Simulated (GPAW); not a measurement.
# CaC2 (Immm): G0W0 on several meshes in GPAW

Wanted: mesh dependence and cost of G0W0 for CaC2 (Immm).

Calculated with GPAW 26.7.0; LDA and many-body steps on it, plane waves.

**1. Set-up**

Symmetry: Immm, No. 71, orthorhombic system. Conventional cell: a = 3.790 Å, b = 4.887 Å, c = 5.360 Å, α = 90.00°, β = 90.00°, γ = 90.00°. Ca has 8 C at 2.62 to 2.75 Å nearest. C has 1 C at 1.26 Å and 4 Ca at 2.62 to 2.75 Å nearest. Farther neighbours are not listed.

As a file:

```cif
data_structure
_symmetry_space_group_name_H-M 'P 1'
_symmetry_Int_Tables_number 1
_cell_length_a 4.0918
_cell_length_b 4.0918
_cell_length_c 4.0918
_cell_angle_alpha 124.827
_cell_angle_beta 106.674
_cell_angle_gamma 98.162
_cell_volume 49.63
loop_
_atom_site_label
_atom_site_type_symbol
_atom_site_fract_x
_atom_site_fract_y
_atom_site_fract_z
_atom_site_occupancy
Ca1 Ca 0.00000 0.00000 0.00000 1
C2 C 0.37124 0.50000 0.87124 1
C3 C 0.62876 0.50000 0.12876 1
```

The cell and positions are those that the Materials Project relaxed with its own functionals (PBE, PBE+U or r2SCAN), kept fixed.

**2. Empty states on the mesh, 4×4×4 mesh, 238 bands**

This step: GPAW 26.7.0; DFT, LDA, plane waves, PAW.

The sums over transitions need many empty states on a uniform mesh; this step solves for them.

Input file run.py:

```python
import json
import numpy as np
from gpaw.mpi import world
from gpaw import GPAW

calc = GPAW('gs.gpw').fixed_density(kpts={'size': (4, 4, 4), 'gamma': True},
    parallel={'domain': 1, 'band': 1},
    txt='nscf.txt')
calc.diagonalize_full_hamiltonian(nbands=238)
calc.write('full.gpw', mode='all')
res = {}
kpts = calc.get_ibz_k_points()
res['kpts'] = kpts
res['eigenvalues'] = [calc.get_eigenvalues(kpt=k) for k in range(len(kpts))]
res['n_electrons'] = calc.get_number_of_electrons()

if world.rank == 0:
    with open('result.json', 'w') as f:
        json.dump(res, f, default=lambda x: x.tolist())
```

On the command line:

```sh
$ mpirun -n 4 gpaw python run.py
```

Numbers of over 12 decimals in the logs are rounded to 6 here.

The log of the run:

```text
Diagonalizing LCAO Hamiltonian
Converting LCAO to pw mode
convergence criteria:
- Maximum integral of absolute [eigenst]ate change: 4e-08 eV^2 / valence electron
maximum number of iterations: 100

SCF iterations
|iter     |     time |      energy | eigst |  dens |
|iter:   1|  |             | +1.58 |       |
|iter:   2|  |             | +0.59 |       |
|iter:   3|  |             | +0.03 |       |
[...]
|iter:  20|  |             | -6.84 |       |
|iter:  21|  |             | -7.19 |       |
|iter:  22|  |             | -7.51c|       |
SCF steps: 22
  __  _  _
 | _ |_)|_||  |
 |__||  | ||/\| - 26.7.0

Input parameters:
  mode=PW(ecut=600.0),
  convergence={'density': 1e-06, 'bands': -3},
  gpts=array([24, 24, 24]),
  kpts=MonkhorstPack(size=(4, 4, 4), gamma=True),
  maxiter=100,
  nbands=16,
  occupations=Occupations(name='fermi-dirac', width=0.001, fixmagmom=False),
  parallel={'domain': 1, 'band': 1},
  xc=XC(name='LDA')
Matrix size: 1664x1664
# Writing to full.gpw (mode='all')
  [... matrices ...]

timing:  # [seconds]
  Total: 20.647  # ━━━━━━━━━━━━━━━━━━━━━━━━━━━━━━━━━━━━━━━━━━━━━━━━━━━━━━━━━━
```

Wall time 26 s (4 MPI ranks of Arm Neoverse V2, shared host); peak memory 1.6 GiB.

This step gave:

```
gap                                                           : 2.266 eV
k of the valence top                                          : 0.25, -0.25, 0.25
k of the conduction bottom                                    : 0, 0, 0
least direct gap                                              : 2.555 eV
k points computed                                             : 18
lowest point of the top converged band, above the valence top : 150.5074 eV
```

On this mesh the gap is 2.266 eV.

**3. 4×4×4**

G0W0 replaces the xc potential by the self-energy, built once from these orbitals. Only a window of levels is corrected, while the sums run over the empty bands that the input names.

This step: G0W0 on LDA, plane waves, PAW.

Input file run.py:

```python
import json
import numpy as np
from gpaw.mpi import world
from gpaw.response.g0w0 import G0W0

gw = G0W0('full.gpw',
    filename='gw',
    kpts=[0, 3],
    bands=(7, 11),
    ecut=48,
    nbands=37,
    integrate_gamma='WS',
    ppa=True)
gw.calculate()
res = {mode: {k: v for k, v in r.items() if k != 'sigma_eskwn'}
       for mode, r in gw.all_results.items()}

if world.rank == 0:
    with open('result.json', 'w') as f:
        json.dump(res, f, default=lambda x: x.tolist())
```

On the command line:

```sh
$ mpirun -n 4 gpaw python run.py
```

The log of the run:

```text
Using integrator: PointIntegrator
FrequencyGridDescriptor(from 0.000+0.000j to 0.000+27.211j eV, 2 points)
Nonperiodic BCs:  [False False False]
Using integrator: PointIntegrator
FrequencyGridDescriptor(from 0.000+0.000j to 0.000+27.211j eV, 2 points)
Nonperiodic BCs:  [False False False]
  ___  _ _ _
 |   || | | |
 | | || | | |
 |__ ||_____|
 |___|

BZ k-points: Symmetries present (total): 8

  [... matrices ...]
64 k-points: 4 x 4 x 4 Monkhorst-Pack grid + [1/8,1/8,1/8]
18 k-points in the irreducible part of the Brillouin zone
       k-points in crystal coordinates                weights
   0:     0.00000000    0.00000000    0.00000000          1/64
   1:     0.25000000   -0.25000000   -0.25000000          2/64
   2:     0.25000000   -0.25000000    0.00000000          4/64
   3:     0.25000000   -0.25000000    0.25000000          2/64
   4:     0.25000000    0.00000000   -0.25000000          4/64
   5:     0.25000000    0.00000000    0.00000000          4/64
   6:     0.25000000    0.25000000   -0.25000000          2/64
   7:     0.25000000    0.25000000    0.25000000          2/64
   8:     0.50000000    0.00000000    0.00000000          2/64
   9:     0.50000000    0.00000000    0.25000000          8/64
          ...
  17:     0.50000000    0.50000000    0.50000000          1/64

Distributing spins, k-points and bands (1 x 2 x 4) over 4 processes
Number of blocks: 1

Quasi particle states:
k-points (IBZ indices): [0, 3]
Band range: (7, 11)
  [... matrices ...]
Computational parameters:
Plane wave cut-off: 48 eV
Number of bands: 37
Coulomb cutoff: None
Broadening: 0.1 eV

fxc modes: GW
Kernel: RPA
Using Godby-Needs plasmon-pole approximation:
  Fitting energy: i*E0, E0 = 1.000 Hartree
Summing all q:

Calculating screened Coulomb potential
No Coulomb truncation
FrequencyGridDescriptor(from 0.000+0.000j to 0.000+27.211j eV, 2 points)
Removing empty qpoint cache files...

Calculating chi0 body with:
    Ground state adapter containing:
    Number of spins: 1
    Number of kpoints: 64
    Number of irreducible kpoints: 18
    Number of completely occupied states: 9
    Number of partially occupied states: 9
    Occupied states memory: 1.8984375 M / cpu

    Linear response parametrization:
    q_c: [0.0, 0.0, 0.0]
    Number of frequency points: 2
    Planewave cutoff: 48.0
    Number of bands: 37
    Number of planewaves: 39
    Broadening (eta): 1e-06
    comm.size: 4
    kncomm.size: 4
    blockcomm.size: 1

    Memory estimate of potentially large arrays:
        chi0_wGG: 0.046417 M / cpu
Integrating chi0 body.

Symmetries of q_c:
    Direct symmetries (Uq -> q): 8
    Indirect symmetries (TUq -> q): 0
In total 8 allowed symmetries.

  [... matrices ...]
18 groups of equivalent kpoints. 71.875% reduction.

Integral kind: response function
Integrating chi0 head and wings.

Symmetries of q_c:
    Direct symmetries (Uq -> q): 8
    Indirect symmetries (TUq -> q): 0
In total 8 allowed symmetries.

  [... matrices ...]
18 groups of equivalent kpoints. 71.875% reduction.

Integral kind: response function wings

Calculating chi0 body with:
    Ground state adapter containing:
    Number of spins: 1
    Number of kpoints: 64
    Number of irreducible kpoints: 18
    Number of completely occupied states: 9
    Number of partially occupied states: 9
    Occupied states memory: 1.8984375 M / cpu

    Linear response parametrization:
[... the further q-points ...]

Results:
f:      Occupation numbers
eps:     KS-eigenvalues [eV]
vxc:     KS vxc [eV]
exx:     Exact exchange [eV]
sigma:   Self-energies [eV]
dsigma:  Self-energy derivatives
Z:       Renormalization factors
qp:      QP-energies [eV]

k-point 0 (0): (0.000, 0.000, 0.000)                GW
band       f     eps     vxc     exx   sigma  dsigma       Z      qp
                                                                   GW
   7   1.000   1.704 -14.868 -17.411   2.263  -0.256   0.796   1.481
   8   1.000   1.965 -14.713 -17.212   2.233  -0.257   0.795   1.753
   9   0.000   4.520 -12.227  -6.935  -2.972  -0.214   0.824   6.431
  10   0.000   5.784 -14.108  -8.261  -3.013  -0.221   0.819   8.106

k-point 1 (3): (0.250, -0.250, 0.250)                GW
band       f     eps     vxc     exx   sigma  dsigma       Z      qp
                                                                   GW
   7   1.000   1.324 -14.263 -16.971   2.368  -0.261   0.793   1.054
   8   1.000   2.255 -15.707 -19.564   3.630  -0.271   0.787   2.076
   9   0.000   6.301 -13.416  -7.562  -3.258  -0.225   0.816   8.421
  10   0.000   7.458 -13.796  -6.780  -4.009  -0.215   0.823   9.935
```

Run time: 17 s. Hardware: 4 MPI ranks; peak memory 1.1 GiB; 68 s of CPU time.

Numbers from this step:

```
G0W0 gap on the points computed              : 4.355 eV
least direct G0W0 gap on the computed points : 4.678 eV
Z at the valence top                         : 0.7868
Z at the conduction bottom                   : 0.8235
starting gap on the mesh                     : 2.266 eV
k of the valence top                         : 0.25, -0.25, 0.25
k of the conduction bottom                   : 0, 0, 0
```

The gap on the mesh goes from 2.27 eV to 4.35 eV, a correction of +2.09 eV.

**4. Empty states on the mesh, 6×6×6 mesh, 47 bands**

This step: DFT, LDA, plane waves, PAW.

Input file run.py:

```python
import json
import numpy as np
from gpaw.mpi import world
from gpaw import GPAW

calc = GPAW('gs.gpw').fixed_density(kpts={'size': (6, 6, 6), 'gamma': True},
    nbands=54,
    convergence={'bands': 47},
    txt='nscf.txt')
calc.write('full.gpw', mode='all')
res = {}
kpts = calc.get_ibz_k_points()
res['kpts'] = kpts
res['eigenvalues'] = [calc.get_eigenvalues(kpt=k) for k in range(len(kpts))]
res['n_electrons'] = calc.get_number_of_electrons()

if world.rank == 0:
    with open('result.json', 'w') as f:
        json.dump(res, f, default=lambda x: x.tolist())
```

On the command line:

```sh
$ mpirun -n 4 gpaw python run.py
```

The log of the run:

```text
Diagonalizing LCAO Hamiltonian
Converting LCAO to pw mode
convergence criteria:
- Maximum integral of absolute [eigenst]ate change: 4e-08 eV^2 / valence electron
maximum number of iterations: 100

SCF iterations
|iter     |     time |      energy | eigst |  dens |
|iter:   1|  |             | +3.94 |       |
|iter:   2|  |             | +2.54 |       |
|iter:   3|  |             | +1.41 |       |
[...]
|iter:  10|  |             | -6.55 |       |
|iter:  11|  |             | -7.18 |       |
|iter:  12|  |             | -7.68c|       |
SCF steps: 12
  __  _  _
 | _ |_)|_||  |
 |__||  | ||/\| - 26.7.0

Input parameters:
  mode=PW(ecut=600.0),
  convergence={'bands': 47},
  gpts=array([24, 24, 24]),
  kpts=MonkhorstPack(size=(6, 6, 6), gamma=True),
  maxiter=100,
  nbands=54,
  occupations=Occupations(name='fermi-dirac', width=0.001, fixmagmom=False),
  parallel={},
  xc=XC(name='LDA')
# Writing to full.gpw (mode='all')
  [... matrices ...]

timing:  # [seconds]
  Total: 0.057  # ━━━━━━━━━━━━━━━━━━━━━━━━━━━━━━━━━━━━━━━━━━━━━━━━━━━━━━━━━━━
```

Elapsed: 22 s, on 4 MPI ranks; peak memory 0.76 GiB; 86 s of CPU time.

Numbers from this step:

| Quantity | Value |
| --- | --- |
| gap | 2.319 eV |
| k of the valence top | 0.3333, -0.1667, 0.1667 |
| k of the conduction bottom | 0, 0, 0 |
| least direct gap | 2.555 eV |
| k points computed | 46 |
| lowest point of the top converged band, above the valence top | 40.61 eV |

On this mesh the gap is 2.319 eV.

**5. 6×6×6**

This step: G0W0 on LDA, plane waves, PAW.

Input file run.py:

```python
import json
import numpy as np
from gpaw.mpi import world
from gpaw.response.g0w0 import G0W0

gw = G0W0('full.gpw',
    filename='gw',
    kpts=[0, 15],
    bands=(7, 11),
    ecut=48,
    nbands=37,
    integrate_gamma='WS',
    ppa=True)
gw.calculate()
res = {mode: {k: v for k, v in r.items() if k != 'sigma_eskwn'}
       for mode, r in gw.all_results.items()}

if world.rank == 0:
    with open('result.json', 'w') as f:
        json.dump(res, f, default=lambda x: x.tolist())
```

On the command line:

```sh
$ mpirun -n 4 gpaw python run.py
```

The log of the run:

```text
Using integrator: PointIntegrator
FrequencyGridDescriptor(from 0.000+0.000j to 0.000+27.211j eV, 2 points)
Nonperiodic BCs:  [False False False]
Using integrator: PointIntegrator
FrequencyGridDescriptor(from 0.000+0.000j to 0.000+27.211j eV, 2 points)
Nonperiodic BCs:  [False False False]
  ___  _ _ _
 |   || | | |
 | | || | | |
 |__ ||_____|
 |___|

BZ k-points: Symmetries present (total): 8

  [... matrices ...]
216 k-points: 6 x 6 x 6 Monkhorst-Pack grid + [1/12,1/12,1/12]
46 k-points in the irreducible part of the Brillouin zone
       k-points in crystal coordinates                weights
   0:     0.00000000    0.00000000    0.00000000          1/216
   1:     0.16666667   -0.16666667   -0.16666667          2/216
   2:     0.16666667   -0.16666667    0.00000000          4/216
[...]
9:     0.33333333   -0.33333333    0.00000000          4/216
          ...
  45:     0.50000000    0.50000000    0.50000000          1/216

Distributing spins, k-points and bands (1 x 2 x 4) over 4 processes
Number of blocks: 1

Quasi particle states:
k-points (IBZ indices): [0, 15]
Band range: (7, 11)
  [... matrices ...]
Computational parameters:
Plane wave cut-off: 48 eV
Number of bands: 37
Coulomb cutoff: None
Broadening: 0.1 eV

fxc modes: GW
Kernel: RPA
Using Godby-Needs plasmon-pole approximation:
  Fitting energy: i*E0, E0 = 1.000 Hartree
Summing all q:

Calculating screened Coulomb potential
No Coulomb truncation
FrequencyGridDescriptor(from 0.000+0.000j to 0.000+27.211j eV, 2 points)
Removing empty qpoint cache files...

Calculating chi0 body with:
    Ground state adapter containing:
    Number of spins: 1
    Number of kpoints: 216
    Number of irreducible kpoints: 46
    Number of completely occupied states: 9
[...]
q_c: [1.3877787807814457e-17, 1.3877787807814457e-17, 1.3877787807814457e-17]
    Number of frequency points: 2
    Planewave cutoff: 48.0
    Number of bands: 37
    Number of planewaves: 39
    Broadening (eta): 1e-06
    comm.size: 4
    kncomm.size: 4
    blockcomm.size: 1

    Memory estimate of potentially large arrays:
        chi0_wGG: 0.046417 M / cpu
Integrating chi0 body.

Symmetries of q_c:
    Direct symmetries (Uq -> q): 8
    Indirect symmetries (TUq -> q): 0
In total 8 allowed symmetries.

  [... matrices ...]
46 groups of equivalent kpoints. 78.703704% reduction.

Integral kind: response function
Integrating chi0 head and wings.

Symmetries of q_c:
    Direct symmetries (Uq -> q): 8
    Indirect symmetries (TUq -> q): 0
In total 8 allowed symmetries.

  [... matrices ...]
46 groups of equivalent kpoints. 78.703704% reduction.

Integral kind: response function wings

Calculating chi0 body with:
    Ground state adapter containing:
    Number of spins: 1
    Number of kpoints: 216
    Number of irreducible kpoints: 46
    Number of completely occupied states: 9
    Number of partially occupied states: 9
[... the further q-points ...]

Results:
f:      Occupation numbers
eps:     KS-eigenvalues [eV]
vxc:     KS vxc [eV]
exx:     Exact exchange [eV]
sigma:   Self-energies [eV]
dsigma:  Self-energy derivatives
Z:       Renormalization factors
qp:      QP-energies [eV]

k-point 0 (0): (0.000, 0.000, 0.000)                GW
band       f     eps     vxc     exx   sigma  dsigma       Z      qp
                                                                   GW
   7   1.000   1.704 -14.868 -17.387   2.242  -0.256   0.796   1.484
   8   1.000   1.965 -14.713 -17.196   2.223  -0.258   0.795   1.758
   9   0.000   4.520 -12.227  -6.952  -2.954  -0.214   0.824   6.433
[...]
k-point 1 (15): (0.333, -0.167, 0.167)                GW
band       f     eps     vxc     exx   sigma  dsigma       Z      qp
                                                                   GW
[...]
9   0.000   6.382 -13.174  -7.431  -3.235  -0.224   0.817   8.431
  10   0.000   7.509 -14.003  -6.882  -4.034  -0.218   0.821  10.043
```

Run time: 1.7 min. Hardware: 4 MPI ranks; peak memory 1.5 GiB; 6.8 min of CPU time.

Numbers from this step:

```
G0W0 gap on the points computed              : 4.419 eV
least direct G0W0 gap on the computed points : 4.674 eV
Z at the valence top                         : 0.7871
Z at the conduction bottom                   : 0.8237
starting gap on the mesh                     : 2.319 eV
k of the valence top                         : 0.3333, -0.1667, 0.1667
k of the conduction bottom                   : 0, 0, 0
```

Against G0W0 in GPAW (4×4×4 mesh, 37 bands, screening to 48 eV, Godby-Needs plasmon pole), the gap moves by +0.065 eV.

**6. Side by side**

Times are wall times on 4 MPI ranks of Arm Neoverse V2, shared host, good to a factor of about two.

```csv
run,mesh,bands,screening cutoff (eV),DFT gap (eV),gap on the mesh (eV),direct (eV),time
4×4×4,4×4×4,37,48,2.266,4.355,4.678,17 s
6×6×6,6×6×6,37,48,2.319,4.419,4.674,1.7 min
```

**7. Results**

| Quantity | Value |
| --- | --- |
| 4×4×4 | 4.355 eV |
| 6×6×6 | 4.419 eV |
| known limits | not at the basis limit; coarse k mesh |

6×6×6: +0.065 eV against 4×4×4, +0.053 eV of it in the start. Bands and cutoff are finite, so the gap is not at the basis limit. The miss can reach some tenths of an eV and take either sign; the mesh is an error of its own. These stock PAW sets were not made for GW. In the G0W0 runs levels were corrected at 2 k points alone, so a gap called «on the mesh» is the least over those, and an edge elsewhere would be missed. The 4×4×4 mesh is coarse for this cell, which bears on the long-range parts of exchange and screening.

[Paths, hosts, dates, memory and timing lines, banners, echoed tables and standing remarks are left out of the program output.]

[Logs are printed without paths, hosts, clocks, repeated set-up lines and the standing remarks that a program may print on its own settings, such as how far it seeks lower states.]

[Runs of the session that timed out or met a known fault of the program may be left out.]

[Hosts, paths, dates, database ids (printed as entryN), source tags and the programs' standing remarks are cut or masked in the printed files.]
